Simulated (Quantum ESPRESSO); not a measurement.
## SiC (Moissanite): pressure coefficients of the zone-centre modes

How do the zone-centre modes of SiC (Moissanite) shift under hydrostatic pressure?

Main program and level: Quantum ESPRESSO 7.5; DFT LDA, scalar-relativistic, plane waves, PseudoDojo norm-conserving pseudopotentials.

## (1) The relaxed structure

Symmetry: P6_3mc, No. 186, hexagonal system. The conventional cell has a = 3.054 Å, b = 3.054 Å, c = 5.012 Å, α = 90.00°, β = 90.00°, γ = 120.00°. Nearest to Si lie 4 C at 1.87 to 1.88 Å. Nearest to C lie 4 Si at 1.87 to 1.88 Å. Farther neighbours are not listed.

Coordinates:

```
CELL_PARAMETERS angstrom
3.05401 0.00000 0.00000
-1.52701 2.64485 0.00000
0.00000 0.00000 5.01218
ATOMIC_POSITIONS crystal
Si 0.33333 0.66667 0.00460
Si 0.66667 0.33333 0.50460
C 0.33333 0.66667 0.38040
C 0.66667 0.33333 0.88040
```

This is the cell after its relaxation at this level of theory, not the database cell from which that began.

## (2) Runs at several pressures

At each target pressure cell and atoms are relaxed, then the response at Γ is solved (no LO-TO term, no sum rule). Modes are followed by their symmetry labels, the optical ones numbered from below. Cutoff 90 Ry, k mesh 9×9×6. The relaxations use a cutoff a fifth higher.

From the response at 20 GPa:

The log of the run:

```text
[banners, grids, parts of the stress and lines that vanish by symmetry left out]
Program PHONON v.7.5
     Reading xml data from directory:

[...]
Exchange-correlation= PW
                           (   1   4   0   0   0   0   0)
[...]
kinetic-energy cut-off    =      90.0000  Ry
     charge density cut-off    =     360.0000  Ry
     convergence threshold     =      1.0E-18
[...]
Exchange-correlation= PW
                           (   1   4   0   0   0   0   0)
[...]
q = (   0.0000000   0.0000000   0.0000000 )
     13 Sym.Ops. (with q -> -q+G )
     G cutoff =  288.9188  (  29107 G-vectors)     FFT grid: ( 36, 36, 60)
     number of k points=    48
[...]
Mode symmetry, C_6v (6mm)  point group:
[...]
Dielectric constant
[...]
End of electric fields calculation
          Dielectric constant in cartesian axis
          (       6.719667250      -0.000000001       0.000000000 )
          (      -0.000000001       6.719667250       0.000000000 )
          (       0.000000000      -0.000000000       7.033780147 )
          Effective charges (d Force / dE) in cartesian axis without acoustic sum rule applied (asr)
           atom    1  Si    Mean Z*:        2.80502
      Ex  (        2.73434        0.00000        0.00000 )
      Ey  (        0.00000        2.73434       -0.00000 )
      Ez  (        0.00000       -0.00000        2.94639 )
           atom    2  Si    Mean Z*:        2.80502
      Ex  (        2.73434        0.00000       -0.00000 )
      Ey  (        0.00000        2.73434        0.00000 )
      Ez  (        0.00000        0.00000        2.94639 )
           atom    3  C     Mean Z*:       -2.81258
      Ex  (       -2.74574        0.00000        0.00000 )
      Ey  (        0.00000       -2.74574       -0.00000 )
      Ez  (        0.00000        0.00000       -2.94625 )
           atom    4  C     Mean Z*:       -2.81258
      Ex  (       -2.74574        0.00000        0.00000 )
      Ey  (        0.00000       -2.74574       -0.00000 )
      Ez  (       -0.00000        0.00000       -2.94625 )
          Effective charges Sum: Mean:       -0.01511
[...]
Effective charges (d Force / dE) in cartesian axis with asr applied:
           atom    1  Si    Mean Z*:        2.80880
[...]
atom    2  Si    Mean Z*:        2.80880
[...]
atom    3  C     Mean Z*:       -2.80880
[...]
atom    4  C     Mean Z*:       -2.80880
[...]
Representation #   1 mode #   1
[...]
End of self-consistent calculation
     Convergence has been achieved
     Representation #   2 mode #   2
[...]
Convergence has been achieved
     Representation #   7 modes #   9  10
[...]
End of self-consistent calculation
     Convergence has been achieved
     Representation #   8 modes #  11  12
[...]
End of self-consistent calculation
     Convergence has been achieved
[...]
Dielectric constant in cartesian axis
          (       6.719667250      -0.000000001       0.000000000 )
          (      -0.000000001       6.719667250       0.000000000 )
          (       0.000000000      -0.000000000       7.033780147 )
          Effective charges (d Force / dE) in cartesian axis without acoustic sum rule applied (asr)
           atom    1  Si    Mean Z*:        2.80502
      Ex  (        2.73434        0.00000        0.00000 )
      Ey  (        0.00000        2.73434       -0.00000 )
      Ez  (        0.00000       -0.00000        2.94639 )
           atom    2  Si    Mean Z*:        2.80502
      Ex  (        2.73434        0.00000       -0.00000 )
      Ey  (        0.00000        2.73434        0.00000 )
      Ez  (        0.00000        0.00000        2.94639 )
           atom    3  C     Mean Z*:       -2.81258
      Ex  (       -2.74574        0.00000        0.00000 )
      Ey  (        0.00000       -2.74574       -0.00000 )
      Ez  (        0.00000        0.00000       -2.94625 )
           atom    4  C     Mean Z*:       -2.81258
      Ex  (       -2.74574        0.00000        0.00000 )
      Ey  (        0.00000       -2.74574       -0.00000 )
      Ez  (       -0.00000        0.00000       -2.94625 )
          Effective charges Sum: Mean:       -0.01511
[...]
Effective charges (d Force / dE) in cartesian axis with asr applied:
           atom    1  Si    Mean Z*:        2.80880
[...]
atom    2  Si    Mean Z*:        2.80880
[...]
atom    3  C     Mean Z*:       -2.80880
[...]
atom    4  C     Mean Z*:       -2.80880
[...]
q = (    0.000000000   0.000000000   0.000000000 )
[...]
freq (    1) =      -0.025933 [THz] =      -0.865018 [cm-1]
     freq (    2) =      -0.025933 [THz] =      -0.865018 [cm-1]
     freq (    3) =      -0.025305 [THz] =      -0.844071 [cm-1]
     freq (    4) =       7.645787 [THz] =     255.036007 [cm-1]
     freq (    5) =       7.645787 [THz] =     255.036007 [cm-1]
     freq (    6) =      19.159119 [THz] =     639.079416 [cm-1]
     freq (    7) =      25.196068 [THz] =     840.450352 [cm-1]
     freq (    8) =      25.421071 [THz] =     847.955640 [cm-1]
     freq (    9) =      25.421071 [THz] =     847.955641 [cm-1]
     freq (   10) =      26.162658 [THz] =     872.692336 [cm-1]
     freq (   11) =      26.162658 [THz] =     872.692336 [cm-1]
     freq (   12) =      27.574119 [THz] =     919.773602 [cm-1]
[...]
Mode symmetry, C_6v (6mm)  point group:
     freq (   1-   1) =         -0.9  [cm-1]   --> A_1             I+R
     freq (   2-   3) =         -0.9  [cm-1]   --> E_1             I+R
     freq (   4-   5) =        255.0  [cm-1]   --> E_2             R
     freq (   6-   6) =        639.1  [cm-1]   --> B_1
     freq (   7-   7) =        840.5  [cm-1]   --> A_1             I+R
     freq (   8-   9) =        848.0  [cm-1]   --> E_2             R
     freq (  10-  11) =        872.7  [cm-1]   --> E_1             I+R
     freq (  12-  12) =        919.8  [cm-1]   --> B_1

   JOB DONE.
```

The run near 12.0 GPa is held back.

```tsv
pressure (GPa)	volume (Å³/atom)	E2(1) (cm⁻¹)	B1(1) (cm⁻¹)	E2(2) (cm⁻¹)	A1 (cm⁻¹)	E1 (cm⁻¹)	B1(2) (cm⁻¹)
-4.00	10.306	259.50	588.81	750.14	755.72	785.39	826.00
0.00	10.121	258.98	599.03	768.35	771.53	801.56	843.21
4.00	9.952	258.36	608.34	785.71	786.52	817.02	859.69
8.00	9.795	257.63	616.89	802.23	800.83	831.77	875.51
12.00	9.649	?	?	?	?	?	?
16.00	9.512	255.97	632.18	833.30	827.72	859.56	905.50
20.00	9.384	255.04	639.08	847.96	840.45	872.69	919.77
```

## (3) The fit

With u = ln(V/V₀), counted from the first relaxed cell, a cubic through P(u) has the slope −B at u = 0, which gives B = 229 GPa. Polynomials ln ω = ln ω₀ − γ u + c u² + d u³ through the other rows give γ, and the pressure coefficient is dω/dP = γ ω₀ / B. The held-back run has u = -0.0478.

```tsv
mode	ω₀ (cm⁻¹)	γ	c	d	dω/dP (cm⁻¹/GPa)	secant from -4 to 4 GPa	predicted at 12.0 GPa
E2(1)	259.0	-0.127	-0.94	0.7	-0.14	-0.14	256.8
B1(1)	599.0	0.931	-1.13	-1.8	2.43	2.44	624.8
E2(2)	768.4	1.324	-0.25	0.1	4.44	4.45	818.1
A1	771.5	1.142	-0.19	-0.7	3.84	3.85	814.5
E1	801.6	1.129	-0.01	0.6	3.95	3.95	845.9
B1(2)	843.2	1.143	0.10	0.2	4.21	4.21	890.8
```

## (4) The run that was held back

The log of the run:

```text
[banners, grids, parts of the stress and lines that vanish by symmetry left out]
[banner, memory and clock lines left out]
Program PHONON v.7.5

[...]
Exchange-correlation= PW
                           (   1   4   0   0   0   0   0)
[...]
kinetic-energy cut-off    =      90.0000  Ry
     charge density cut-off    =     360.0000  Ry
     convergence threshold     =      1.0E-18
[...]
Exchange-correlation= PW
                           (   1   4   0   0   0   0   0)
[...]
q = (   0.0000000   0.0000000   0.0000000 )
     13 Sym.Ops. (with q -> -q+G )
     G cutoff =  294.2684  (  30009 G-vectors)     FFT grid: ( 36, 36, 60)
     number of k points=    48
[...]
Mode symmetry, C_6v (6mm)  point group:
[...]
Dielectric constant
[...]
End of electric fields calculation
          Dielectric constant in cartesian axis
          (       6.777081137      -0.000000001       0.000000000 )
          (      -0.000000001       6.777081135      -0.000000000 )
          (       0.000000000      -0.000000000       7.086400171 )
          Effective charges (d Force / dE) in cartesian axis without acoustic sum rule applied (asr)
           atom    1  Si    Mean Z*:        2.78474
      Ex  (        2.71547        0.00000        0.00000 )
      Ey  (        0.00000        2.71547        0.00000 )
      Ez  (        0.00000       -0.00000        2.92327 )
           atom    2  Si    Mean Z*:        2.78474
      Ex  (        2.71547        0.00000       -0.00000 )
      Ey  (        0.00000        2.71547        0.00000 )
      Ez  (       -0.00000        0.00000        2.92327 )
[...]
atom    4  C     Mean Z*:       -2.79242
      Ex  (       -2.72707        0.00000       -0.00000 )
      Ey  (        0.00000       -2.72707        0.00000 )
      Ez  (       -0.00000       -0.00000       -2.92312 )
          Effective charges Sum: Mean:       -0.01536
[...]
Effective charges (d Force / dE) in cartesian axis with asr applied:
           atom    1  Si    Mean Z*:        2.78858
[...]
atom    2  Si    Mean Z*:        2.78858
[...]
atom    3  C     Mean Z*:       -2.78858
[...]
atom    4  C     Mean Z*:       -2.78858
[...]
q = (    0.000000000   0.000000000   0.000000000 )
[...]
freq (    1) =       0.016857 [THz] =       0.562285 [cm-1]
     freq (    2) =       0.016857 [THz] =       0.562285 [cm-1]
     freq (    3) =       0.017685 [THz] =       0.589906 [cm-1]
     freq (    4) =       7.699939 [THz] =     256.842327 [cm-1]
     freq (    5) =       7.699939 [THz] =     256.842327 [cm-1]
     freq (    6) =      18.731293 [THz] =     624.808685 [cm-1]
     freq (    7) =      24.419731 [THz] =     814.554564 [cm-1]
     freq (    8) =      24.525515 [THz] =     818.083116 [cm-1]
     freq (    9) =      24.525515 [THz] =     818.083116 [cm-1]
     freq (   10) =      25.360422 [THz] =     845.932635 [cm-1]
     freq (   11) =      25.360422 [THz] =     845.932635 [cm-1]
     freq (   12) =      26.704804 [THz] =     890.776390 [cm-1]
[...]
Mode symmetry, C_6v (6mm)  point group:
     freq (   1-   1) =          0.6  [cm-1]   --> A_1             I+R
     freq (   2-   3) =          0.6  [cm-1]   --> E_1             I+R
     freq (   4-   5) =        256.8  [cm-1]   --> E_2             R
     freq (   6-   6) =        624.8  [cm-1]   --> B_1
     freq (   7-   7) =        814.6  [cm-1]   --> A_1             I+R
     freq (   8-   9) =        818.1  [cm-1]   --> E_2             R
     freq (  10-  11) =        845.9  [cm-1]   --> E_1             I+R
     freq (  12-  12) =        890.8  [cm-1]   --> B_1
```

It gives 256.84 (E2(1)), 624.81 (B1(1)), 818.08 (E2(2)), 814.55 (A1), 845.93 (E1) and 890.78 (B1(2)) cm⁻¹; the largest miss is 0.02 cm⁻¹.

## (5) Results

| Property | Result |
| --- | --- |
| pressure coefficient of E2(1) | -0.14 cm⁻¹/GPa |
| pressure coefficient of B1(1) | 2.43 cm⁻¹/GPa |
| pressure coefficient of E2(2) | 4.44 cm⁻¹/GPa |
| pressure coefficient of A1 | 3.84 cm⁻¹/GPa |
| pressure coefficient of E1 | 3.95 cm⁻¹/GPa |
| pressure coefficient of B1(2) | 4.21 cm⁻¹/GPa |
| bulk modulus | 229 GPa |

What this shows: Of the modes listed, the E2(2) mode of SiC (Moissanite) shifts most, by 4.4 cm⁻¹ a GPa at zero pressure. At the highest pressure E2(1) lies lower than at rest. These are harmonic values at zero temperature for the structure held in this symmetry; a run at Γ can't show instabilities elsewhere in the zone, and a change of phase was not looked for.

Measured cost of this study's runs, whether or not they are used above (LDA, SiC, 4 atoms, k-mesh 9×9×6, cutoff 90 Ry), all on 8 MPI ranks of Arm Neoverse V1, shared host:

| program | run | runs | wall time |
| --- | --- | --- | --- |
| Quantum ESPRESSO's pw.x | SCF | 7 | 6.8 to 8.7 s each |
| Quantum ESPRESSO's ph.x | phonons by linear response | 7 | 2.3 min each |

Each time is that of one step. Some steps read the files of earlier runs, which need not all be listed here.

[Host names and launcher messages were left out of these logs when they were recorded.]

[Logs are printed without paths, hosts, clocks, repeated set-up lines and the standing remarks that a program may print on its own settings, such as how far it seeks lower states.]

[Hosts, paths, dates, database ids (printed as entryN), source tags and the programs' standing remarks are cut or masked in the printed files.]
